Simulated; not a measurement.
# From PBEsol to G0W0: MoS2 (layers cut from the bulk crystal), part 2 of 2

Aim: the quasiparticle gap of MoS2 (layers cut from the bulk crystal), starting from PBEsol.

PBEsol, then G0W0 on it, plane waves, PAW. Known limits of the many-body steps: finite bands, screening cutoff and k mesh; no spin-orbit coupling in G0W0; screening cutoff under 40 eV in some runs.

So far. Step 2 (Relaxation): The program's warnings for this run: band table not solved further. Step 3 (Bands along the symmetry lines): Over mesh and path the gap is 0.748 eV, from k = Γ to k = (0.167, 0.167, 0.000). The least direct gap found is 1.652 eV, at k = (0.333, 0.333, 0.000). On the 9×9×1 mesh alone the same run gives 0.821 eV, so that mesh misses an edge of PBEsol: 0.821 − 0.748 = +0.073 eV.

### Step 4. The quasiparticle correction

G0W0 replaces the xc potential by a self-energy built once from the orbitals of the start. Levels are corrected in the window of bands that the input names, at points of the mesh.

This step: G0W0 on PBEsol, plane waves, PAW.

Input file input.yaml:

```yaml
crystal:
  lattice:
    - [3.1158716118, 0.0, 0.0]
    - [-1.5579358059, 2.6984239707, 0.0]
    - [0.0, 0.0, 52.6]
  atoms:
    - { symbol: S, position: [0.75, 0.25, 0.3600360148] }
    - { symbol: Mo, position: [0.0833333333, 0.9166666667, 0.3897436905] }
    - { symbol: S, position: [0.75, 0.25, 0.4194346753] }
    - { symbol: S, position: [0.0833333333, 0.9166666667, 0.4703538471] }
    - { symbol: Mo, position: [0.4166666667, 0.5833333333, 0.4999636025] }
    - { symbol: S, position: [0.0833333333, 0.9166666667, 0.529649471] }
    - { symbol: S, position: [0.4166666667, 0.5833333333, 0.5805773126] }
    - { symbol: Mo, position: [0.75, 0.25, 0.6102250258] }
    - { symbol: S, position: [0.4166666667, 0.5833333333, 0.6399639852] }
  periodic: [true, true, false]
kpoints:
  mp_grid: { grid: [9, 9, 1] }
hamiltonian:
  xc: pbesol
scf:
  occupations: { method: fixed }
  convergence: { dr2_threshold: 1.0e-10 }
gw:
  n_empty_bands: 588
  ecut_chi: 70.0
  qp_bands: [v3, c3]
  qp_kpoints: band_edges
  screening: { model: contour_deformation }
```

Command:

```console
> dft run input.yaml --threads 3 --pin off --max-ram 92160MiB --backend cuda --events-out ev --progress --plain --runs-dir out --devices 1 --max-vram 13GiB
```

Numbers of over 12 decimals in the logs are rounded to 6 here.

The log of the run:

```text
GPUs: using 1 of 1 available (devices: 1).
[...]
GPU FFT provider: cuFFT
GPU libraries: cuBLAS 13.8.2, cuFFT 12.4.0, cuSOLVER 12.3.4
Crystal: 9 atoms, lattice volume = 442.258 Å³
Basis set: ecut = 420 eV, 8587 PW (Γ)
Bands: 48, of which v1, the nominal top of the filled ones, is band 39 counted from 1 (38 counted from 0)
Symmetry: 6 space group operations
[...]
k-points: 12 of 81 (time reversal used)
[...]
GPU buffer pool allocated for 207360 grid points (all kernels)
[...]
SCF iter   1: F=—  HF=-20010.372468 eV  |F-HF|=—  |Δ(HF+E_count)|=         —  Δρ=4.21e-3  dr2=1.96e-1  ethr=1.77e-3  ⟨swp⟩=7.2  Hψ=3155  notcnv=0  defer=74
[...]
SCF iter  16: F=-20010.373780 eV  HF=-20010.373780 eV  |F-HF|=6.18e-11  |Δ(HF+E_count)|=  2.36e-10  Δρ=6.01e-8  dr2=2.93e-11  ethr=1.00e-12  ⟨swp⟩=2.2  Hψ=1395  notcnv=0
SCF 1 converged in 16 iterations: F = -20010.373780 eV  dr2 = 2.93e-11
[...]
the band table was solved once the SCF had ended and its energy, with any forces and stress, was formed, with the checks that follow a solve (2972 applications of the Hamiltonian). They found nothing against the state; the energy, forces and stress were not computed again (output.eigenvalues in the input reference)
[...]
G₀W₀ screening: q 1/12
[... further progress lines ...]
[...]
SCF converged after 16 iterations
Free energy (F): -20010.373780 eV
[...]
Internal energy: -20010.373780 eV  (E = F + TS)
E sigma→0 (E₀):  -20010.373780 eV
Fermi energy:    -5.070796 eV
[...]
--- Band table (eV; the first three rows and the last of 12) ---
  k-point 0: bands = [... 35 lower, -6.9157, -6.4015, -5.4346, -5.0708, -3.1765, -3.1765, -3.0617, -3.0617, ... 5 higher]
  k-point 1: bands = [... 35 lower, -6.6536, -6.3928, -5.6960, -5.4965, -3.3447, -3.3113, -3.2143, -3.1876, ... 5 higher]
  k-point 2: bands = [... 35 lower, -6.8642, -6.7177, -6.5321, -6.3892, -3.9787, -3.6756, -3.5869, -3.4008, ... 5 higher]
  k-point 11: bands = [... 35 lower, -7.9716, -6.0678, -5.9522, -5.8172, -4.1656, -4.0765, -3.9449, -3.1243, ... 5 higher]
--- G₀W₀: contour deformation, 7 samples at zero and on the imaginary axis and 2 off it, 81 q-points, 588 empty bands' worth ---
  eigenvalues of the whole cell's RPA ε∞ on this k-mesh (on a slab, of 1 + 4πα/V) = 1.2901, 6.0069, 6.0069; static W/v taken at q = 0 is 0.307821
  gw.qp_kpoints: band_edges: 10 of 12 stored k-points solved, in 1 pass; an edge of the gap read off the rows below is read off those points alone
    valence top: of the k-points left out ik 8 came nearest to being solved in a further pass, in band 39 (counted from 1, as in the quasiparticle table): it holds the edge there only if its correction is more favourable than any solved in that band by at least 1.075 eV; those differ by 0.157 eV
    conduction bottom: of the k-points left out ik 4 came nearest to being solved in a further pass, in band 40 (counted from 1, as in the quasiparticle table): it holds the edge there only if its correction is more favourable than any solved in that band by at least 0.615 eV; those differ by 0.166 eV
    ik  band        ε_KS         Σx   Σc(E_QP)       V_xc       Z   E_QP_lin       E_QP  E_QP is
     0    37     -6.4015   -18.6534     1.2465   -17.5009  0.7328    -6.3077    -6.3074  root
     0    38     -5.4346   -19.1623     1.0456   -18.2177  0.7451    -5.3337    -5.3335  root
     0    39     -5.0708   -19.5613     0.6631   -19.0927  0.7443    -4.8767    -4.8763  root
     0    40     -3.1765   -13.7595    -3.9576   -18.4299  0.7406    -2.4517    -2.4637  root
     0    41     -3.1765   -13.7595    -3.9576   -18.4299  0.7406    -2.4517    -2.4637  root
     0    42     -3.0617   -13.7319    -4.0110   -18.4546  0.7391    -2.3376    -2.3500  root
     1    37     -6.3928   -18.7917     1.3408   -17.5248  0.7339    -6.3191    -6.3189  root
     1    38     -5.6960   -19.1877     1.1839   -18.0946  0.7442    -5.6053    -5.6051  root
     1    39     -5.4965   -19.3911     0.9095   -18.6432  0.7432    -5.3352    -5.3349  root
     1    40     -3.3447   -13.5716    -3.9682   -18.2250  0.7340    -2.6477    -2.6597  root
     1    41     -3.3113   -13.8909    -4.0217   -18.6280  0.7402    -2.5841    -2.5960  root
     1    42     -3.2143   -13.8182    -4.0181   -18.5356  0.7417    -2.5035    -2.5150  root
     2    37     -6.7177   -18.9991     1.5639   -17.4913  0.7323    -6.6617    -6.6616  root
     2    38     -6.5321   -19.2138     1.3727   -17.9612  0.7363    -6.4122    -6.4119  root
     2    39     -6.3892   -19.3022     1.3597   -18.0612  0.7351    -6.2707    -6.2704  root
     2    40     -3.9787   -13.6493    -3.7760   -18.0791  0.7437    -3.3163    -3.3249  root
     2    41     -3.6756   -13.7325    -3.8778   -18.2889  0.7400    -2.9867    -2.9971  root
     2    42     -3.5869   -14.3692    -3.8141   -18.8760  0.7351    -2.8830    -2.8943  root
     3    37     -7.0664   -19.6350     2.0724   -17.5628  0.7327    -7.0661    -7.0661  root
     3    38     -6.9728   -18.9718     1.5377   -17.5317  0.7342    -6.8753    -6.8750  root
     3    39     -6.8379   -18.9710     1.5061   -17.5536  0.7316    -6.7493    -6.7491  root
     3    40     -3.8381   -14.2896    -4.0557   -19.0711  0.7384    -3.1003    -3.1123  root
     3    41     -3.7414   -15.3907    -4.0555   -20.2398  0.7322    -2.9327    -2.9478  root
     3    42     -3.5930   -15.4103    -4.0909   -20.2898  0.7316    -2.7890    -2.8044  root
     5    37     -6.4976   -18.9305     1.6533   -17.2829  0.7346    -6.4918    -6.4918  root
     5    38     -6.2623   -19.2935     1.3273   -18.0791  0.7400    -6.1495    -6.1492  root
     5    39     -6.1378   -19.2838     1.3610   -18.0196  0.7391    -6.0411    -6.0409  root
     5    40     -3.9197   -13.5833    -3.7023   -17.9232  0.7430    -3.2738    -3.2821  root
     5    41     -3.7092   -13.7504    -3.7951   -18.2146  0.7422    -3.0307    -3.0403  root
     5    42     -3.5107   -13.8784    -4.1291   -18.7760  0.7435    -2.7289    -2.7424  root
     6    37     -6.8841   -19.2829     1.8704   -17.4275  0.7340    -6.8691    -6.8691  root
     6    38     -6.8090   -19.5970     1.6141   -18.1021  0.7336    -6.6901    -6.6898  root
     6    39     -6.6851   -19.7502     1.4738   -18.4288  0.7284    -6.5332    -6.5327  root
     6    40     -4.2497   -13.7799    -3.6624   -18.1045  0.7465    -3.5794    -3.5876  root
     6    41     -3.9402   -14.0081    -3.8034   -18.5085  0.7424    -3.2333    -3.2433  root
     6    42     -3.6739   -14.3389    -3.9321   -18.9966  0.7386    -2.9367    -2.9484  root
     7    37     -6.7117   -19.2246     1.4139   -17.9096  0.7350    -6.6130    -6.6127  root
     7    38     -6.6036   -19.2937     1.4121   -18.0113  0.7401    -6.4742    -6.4739  root
     7    39     -6.4668   -19.3117     1.3958   -18.0254  0.7349    -6.3576    -6.3573  root
     7    40     -3.9341   -14.6445    -3.9457   -19.3295  0.7399    -3.1830    -3.1948  root
[...]
10    37     -6.3730   -19.1678     0.9084   -18.4501  0.7369    -6.1828    -6.1823  root
    10    38     -6.2527   -19.2453     0.9119   -18.5509  0.7415    -6.0360    -6.0352  root
    10    39     -6.1133   -19.2612     0.8975   -18.5618  0.7371    -5.9158    -5.9152  root
    10    40     -3.8918   -15.6830    -3.8697   -20.3285  0.7347    -3.1026    -3.1161  root
    10    41     -3.7387   -15.8616    -3.9260   -20.5739  0.7332    -2.9380    -2.9524  root
    10    42     -3.5706   -16.0586    -3.9720   -20.8325  0.7300    -2.7527    -2.7687  root
    11    37     -6.0678   -19.2237     0.5945   -18.8678  0.7382    -5.8299    -5.8291  root
    11    38     -5.9522   -19.2747     0.5946   -18.9455  0.7433    -5.6877    -5.6868  root
    11    39     -5.8172   -19.2866     0.5820   -18.9500  0.7383    -5.5726    -5.5719  root
    11    40     -4.1656   -16.1636    -3.7086   -20.6756  0.7354    -3.3479    -3.3621  root
    11    41     -4.0765   -16.1839    -3.6962   -20.6692  0.7403    -3.2754    -3.2875  root
    11    42     -3.9449   -16.1758    -3.6931   -20.6746  0.7354    -3.1258    -3.1392  root
```

Elapsed: 3.6 min, on 1 × NVIDIA H100 80GB HBM3 (shared by 6 runs) with 3 threads of AMD EPYC 7R13 (Zen 3), shared host; peak memory 3.2 GiB; 5.6 min of CPU time.

Numbers from this step:

```yaml
bands_summed: 627
plane_waves_in_the_screening_matrix: 587
q_points_in_the_mesh: 81
g0w0_gap_over_the_corrected_points: 1.289 eV
k_of_the_valence_top: 0, 0, 0
k_of_the_conduction_bottom: 0.1111, 0.2222, 0
starting_gap_on_the_mesh: 0.8211 eV
z_at_the_valence_top: 0.7443
z_at_the_conduction_bottom: 0.7465
least_direct_g0w0_gap_over_the_corrected_points: 2.210 eV
```

Over 10 of 12 irreducible mesh points the G0W0 gap is 1.289 eV, from k = Γ to k = (0.111, 0.222, 0.000). The PBEsol gap of this run on the mesh is 0.821 eV. The two states that bound the G0W0 gap lie that far apart at the start, so the correction of the gap is 1.289 − 0.821 = +0.468 eV.

Labels follow the order of the start: v1 is the top filled band, c1 the lowest empty one; levels that stay degenerate share a row, the window can cut a multiplet, doubted levels are not marked in this list, bands outside the window were not corrected, and the list may be a part of the corrected levels. Levels before and after the correction, in eV, zero at the valence-band top of each column:

|  | conduction bottom | valence top |
| --- | --- | --- |
| Kohn-Sham | 0.82 | 0.00 |
| G0W0 | 1.29 | 0.00 |

|  | level | occupation | energy (eV) |
| --- | --- | --- | --- |
| Kohn-Sham | Γ v3 | 2 | -1.331 |
| Kohn-Sham | Γ v2 | 2 | -0.364 |
| Kohn-Sham | Γ v1 | 2 | 0.000 |
| Kohn-Sham | Γ c1-c2 | 0 | 1.894 |
| Kohn-Sham | Γ c3 | 0 | 2.009 |
| Kohn-Sham | (0.111 0.222 0) v3 | 2 | -1.813 |
| Kohn-Sham | (0.111 0.222 0) v2 | 2 | -1.738 |
| Kohn-Sham | (0.111 0.222 0) v1 | 2 | -1.614 |
| Kohn-Sham | (0.111 0.222 0) c1 | 0 | 0.821 |
| Kohn-Sham | (0.111 0.222 0) c2 | 0 | 1.131 |
| Kohn-Sham | (0.111 0.222 0) c3 | 0 | 1.397 |
| G0W0 | Γ v3 | 2 | -1.431 |
| G0W0 | Γ v2 | 2 | -0.457 |
| G0W0 | Γ v1 | 2 | 0.000 |
| G0W0 | Γ c1-c2 | 0 | 2.413 |
| G0W0 | Γ c3 | 0 | 2.526 |
| G0W0 | (0.111 0.222 0) v3 | 2 | -1.993 |
| G0W0 | (0.111 0.222 0) v2 | 2 | -1.813 |
| G0W0 | (0.111 0.222 0) v1 | 2 | -1.656 |
| G0W0 | (0.111 0.222 0) c1 | 0 | 1.289 |
| G0W0 | (0.111 0.222 0) c2 | 0 | 1.633 |
| G0W0 | (0.111 0.222 0) c3 | 0 | 1.928 |

The parts of the quasiparticle energy for the two states that bound the G0W0 gap, in eV on the run's own scale (QP = start + Σx + Σc − Vxc, with Σc at the quasiparticle energy):

| edge | k | band | start | Σx | Σc | Vxc | Z | QP |
| --- | --- | --- | --- | --- | --- | --- | --- | --- |
| valence top | Γ | 39 | −5.071 | −19.561 | 0.663 | −19.093 | 0.744 | −4.876 |
| conduction bottom | (0.111, 0.222, 0.000) | 40 | −4.250 | −13.780 | −3.662 | −18.105 | 0.747 | −3.588 |

### Step 5. Spin-orbit coupling

This run has two-component orbitals with spin-orbit coupling.

This step: DFT, PBEsol with spin-orbit coupling, plane waves, PAW.

input.yaml, the sections that differ from step 4:

```yaml
kpoints:
  mp_grid: { grid: [9, 9, 1] }
  band_path:
    path:
      - [0.0, 0.0, 0.0]
      - [0.5, 0.0, 0.0]
      - [0.3333333333, 0.3333333333, 0.0]
      - [0.1666666667, 0.1666666667, 0.0]
    npoints: 1
scf:
  occupations: { method: fermi_dirac, width: 0.02 }
  n_extra_bands: 14
magnetization:
  noncollinear: true
  spin_orbit: true
output:
  eigenvalues: true
  forces: true
  stress: true
  write_density: true
  write_potential: true
  elf: true
  volumetric_format: npy
# crystal, hamiltonian: as in step 4
# gw: removed
```

The log of the run:

```text
[...]
GPUs: using 1 of 1 available (devices: 1).
[...]
non-collinear run that drives no moment, with spin-orbit: no starting moment large enough to seed its density (crystal.atoms[].spin), no starting occupations that ask for one, no magnetisation constraint and no magnetic field, so the semilocal B_xc is pinned to zero
[...]
GPU FFT provider: cuFFT
GPU libraries: cuBLAS 13.8.2, cuFFT 12.4.0, cuSOLVER 12.3.4
Crystal: 9 atoms, lattice volume = 442.258 Å³
Basis set: ecut = 420 eV, 8587 PW (Γ), exchange–correlation on 48×48×720 points (8 copies of the dense FFT grid, shifted against one another)
Bands: 92, of which v1, the nominal top of the filled ones, is band 78 counted from 1 (77 counted from 0)
Symmetry: 6 space group operations + 6 with time reversal
[...]
k-points: 12 of 81 (time reversal used)
Projection manifold: j_resolved (fully-relativistic pseudo-atomic orbitals)
[...]
GPU buffer pool allocated for 207360 grid points (all kernels)
[...]
SCF iter   1: F=—  HF=-20017.898260 eV  |F-HF|=—  |Δ(HF+E_count)|=         —  Δρ=5.10e-2  dr2=1.63e1  dr2_m=0.00e0 (ungated)  ethr=3.10e-3  |M|=0.00e0 ∫|m|=0.00e0 μB  |m|>n=0.0e0 m-floor=0.0e0 τ_xc=0.0e0  β_m=0.30  ⟨swp⟩=11.9  Hψ=8335  notcnv=0
[...]
spin=Noncollinear: Resta preconditioning applied to the charge; magnetization (m_x, m_y, m_z) channels mix plain (no charge-response kernel on spin).
[...]
site 5: m = (+0.0000, +0.0000, +0.0000) μB, |m| = 0.0000 μB  (R = 0.98 Å)
  site 6: m = (+0.0000, +0.0000, +0.0000) μB, |m| = 0.0000 μB  (R = 0.98 Å)
  site 7: m = (+0.0000, +0.0000, +0.0000) μB, |m| = 0.0000 μB  (R = 0.98 Å)
  site 8: m = (+0.0000, +0.0000, +0.0000) μB, |m| = 0.0000 μB  (R = 0.98 Å)
Free energy (F): -20013.838934 eV
[...]
Internal energy: -20013.838934 eV  (E = F + TS)
E sigma→0 (E₀):  -20013.838934 eV
Fermi energy:    -4.688096 eV
[...]
--- Forces (eV/Å), atoms counted from 1 ---
  atom   1  S      0.00000000     0.00000000    -0.07943318
  atom   2  Mo     0.00000000     0.00000000    -0.10197425
  atom   3  S      0.00000000     0.00000000    -0.03832596
  atom   4  S     -0.00000000     0.00000000     0.01082347
  atom   5  Mo    -0.00000000     0.00000000    -0.00069348
  atom   6  S      0.00000000     0.00000000    -0.01006199
  atom   7  S      0.00000000     0.00000000     0.03933052
  atom   8  Mo     0.00000000     0.00000000     0.10126608
  atom   9  S      0.00000000     0.00000000     0.07907623
  max |Σ_I F_I| component: 7.44e-6 eV/Å
--- 2D stress c σ (N/m, compression-positive) ---
        6.170334       0.000000       0.000000
        0.000000       6.170334       0.000000
        0.000000       0.000000       0.000000
  P = ½ c Tr σ = 6.1703 N/m
--- Band table (eV; the first three rows and the last of 12) ---
  k-point 0: bands = [... 74 lower, -5.4325, -5.4325, -5.0675, -5.0675, -3.2159, -3.2159, -3.1415, -3.1415, ... 10 higher]
  k-point 1: bands = [... 74 lower, -5.6963, -5.6929, -5.4957, -5.4923, -3.3663, -3.3513, -3.3031, -3.2981, ... 10 higher]
  k-point 2: bands = [... 74 lower, -6.5333, -6.5263, -6.3935, -6.3801, -3.9846, -3.9742, -3.6798, -3.6792, ... 10 higher]
  k-point 11: bands = [... 74 lower, -5.9952, -5.8875, -5.8798, -5.7444, -4.1691, -4.1673, -4.0795, -4.0782, ... 10 higher]
[key lines of the parts left out:]
SCF converged after 14 iterations
Magnetization: |M| = 0.0000 μB,  M = (+0.0000, +0.0000, +0.0000) μB
```

The job ended after 19 s (1 × NVIDIA H100 80GB HBM3 (shared by 6 runs) with 3 threads; peak memory 1.5 GiB; 23 s of CPU time).

This step gave:

* gap: 0.7249 eV
* valence top at: Γ
* conduction bottom at: k = (0.167, 0.167, 0.000)
* least direct gap: 1.575 eV
* cell height: 52.60 Å
* thickness between outer atoms: 14.72 Å
* ionisation potential (top face): 5.185 eV
* electron affinity (top face): 4.460 eV

Over mesh and listed points the gap is 0.725 eV, from k = Γ to k = (0.167, 0.167, 0.000). The least direct gap found is 1.575 eV, at k = (0.333, 0.333, 0.000). On the 9×9×1 mesh alone the same run gives 0.799 eV, so that mesh misses an edge of PBEsol+SOC: 0.799 − 0.725 = +0.074 eV. PBEsol+SOC against PBEsol: 0.725 − 0.748 = −0.023 eV, with the same mesh, set of files (read in its fully relativistic form for the spin-orbit run) and cutoff, and both edges at the same k points. The spin-orbit run sees mesh and listed points alone, so its gap is an upper bound: the coupling can move an edge off these points, the more so as this crystal has no centre of inversion, and the change over the zone, its sign included where it is small, is not known.

### Step 6. Side by side

Each gap is the least one over the points named; times are wall times on shared hosts, not benchmarks. A G0W0 time includes the run's own self-consistent start. Runs with listed points see these and the mesh alone, so an edge that moves elsewhere is missed. Rows marked * are further runs, not shown as steps, whose inputs differ from the G0W0 step on the same start in the columns given; solver thresholds can differ too.

| level | mesh | files, cutoff | bands summed, screening | points | gap (eV) | valence top | conduction bottom | least direct gap (eV) | time |
| --- | --- | --- | --- | --- | --- | --- | --- | --- | --- |
| PBEsol | 9×9×1 | soft_2 PAW, 420 eV | - | mesh and path | 0.748 | Γ | (0.167, 0.167, 0.000) | 1.652 | 12 s |
| PBEsol+SOC | 9×9×1 | soft_2 PAW, 420 eV | - | mesh and listed points | 0.725 | Γ | (0.167, 0.167, 0.000) | 1.575 | 19 s |
| G0W0@PBEsol* | 9×9×1 | soft_2 PAW, 420 eV | 274, 38 eV | 10 of 12 irreducible mesh points | 1.234 | Γ | (0.111, 0.222, 0.000) | 2.234 | 96 s |
| G0W0@PBEsol | 9×9×1 | soft_2 PAW, 420 eV | 627, 70 eV | 10 of 12 irreducible mesh points | 1.289 | Γ | (0.111, 0.222, 0.000) | 2.210 | 3.6 min |

### Step 7. Results

| Property | Result |
| --- | --- |
| PBEsol gap over mesh and path | 0.748 eV, from k = Γ to k = (0.167, 0.167, 0.000) |
| G0W0@PBEsol gap over 10 of 12 irreducible mesh points | 1.289 eV, from k = Γ to k = (0.111, 0.222, 0.000) |
| PBEsol+SOC gap over mesh and listed points | 0.725 eV |
| GW settings | 9×9×1 mesh, 588 empty bands, screening to 70 eV |
| known limits | finite bands, screening cutoff and k mesh; no spin-orbit coupling in G0W0; screening cutoff under 40 eV in some runs |

In words: Over 10 of 12 irreducible mesh points the G0W0 gap is 1.289 eV, from k = Γ to k = (0.111, 0.222, 0.000). The PBEsol gap of this run on the mesh is 0.821 eV. The two states that bound the G0W0 gap lie that far apart at the start, so the correction of the gap is 1.289 − 0.821 = +0.468 eV. The valence state moves by −4.876 − (−5.071) = +0.195 eV and the conduction state by −3.588 − (−4.250) = +0.662 eV, on the run's own scale; with 274 bands the edge states move by +0.572 and +0.985 eV, so the split between the edges depends on the bands and cutoff. Over mesh and path, PBEsol puts the conduction bottom at k = (0.167, 0.167, 0.000), where no G0W0 correction was computed. The G0W0 gap over the whole zone is therefore not known from this run; at its settings it can only be equal to or under the 1.289 eV found, and no correction is carried over from another point. For the start itself the gap is 0.748 eV over mesh and path and 0.821 eV on the mesh of the G0W0 run. From 274 bands and 38 eV to 627 bands and 70 eV the gap moves by 1.289 − 1.234 = +0.055 eV; bands and screening cutoff rise together, so their parts are not told apart. Two runs can't test a law of convergence, so the limit is not known. PBEsol+SOC against PBEsol: 0.725 − 0.748 = −0.023 eV, with the same mesh, set of files (read in its fully relativistic form for the spin-orbit run) and cutoff, and both edges at the same k points. The spin-orbit run sees mesh and listed points alone, so its gap is an upper bound: the coupling can move an edge off these points, the more so as this crystal has no centre of inversion, and the change over the zone, its sign included where it is small, is not known. What spin-orbit coupling does to the G0W0 levels was not computed, so no sum with the G0W0 gap is formed. The G0W0 runs are scalar-relativistic. No pair of G0W0 runs that differ in the mesh alone is shown (9×9×1 is a supercell whose nearest images lie 28 Å apart), so the error from the mesh is not known here. G0W0 is shown with one set of atomic data (soft_2 PAW), so the error from the files is not known here. A screening cutoff under 40 eV is crude: G0W0@PBEsol with 274 bands at 38 eV.

[Paths, hosts, dates, memory and timing lines, banners, echoed tables and standing remarks are left out of the program output.]

[Logs are printed without paths, hosts, clocks, repeated set-up lines and the standing remarks that a program may print on its own settings, such as how far it seeks lower states.]

[Runs of the session that timed out or met a known fault of the program may be left out.]

[Cells called generated may have been cut or substituted from an entry of the Crystallography Open Database or the Materials Project.]

[Hosts, paths, dates, database ids (printed as entryN), source tags and the programs' standing remarks are cut or masked in the printed files.]
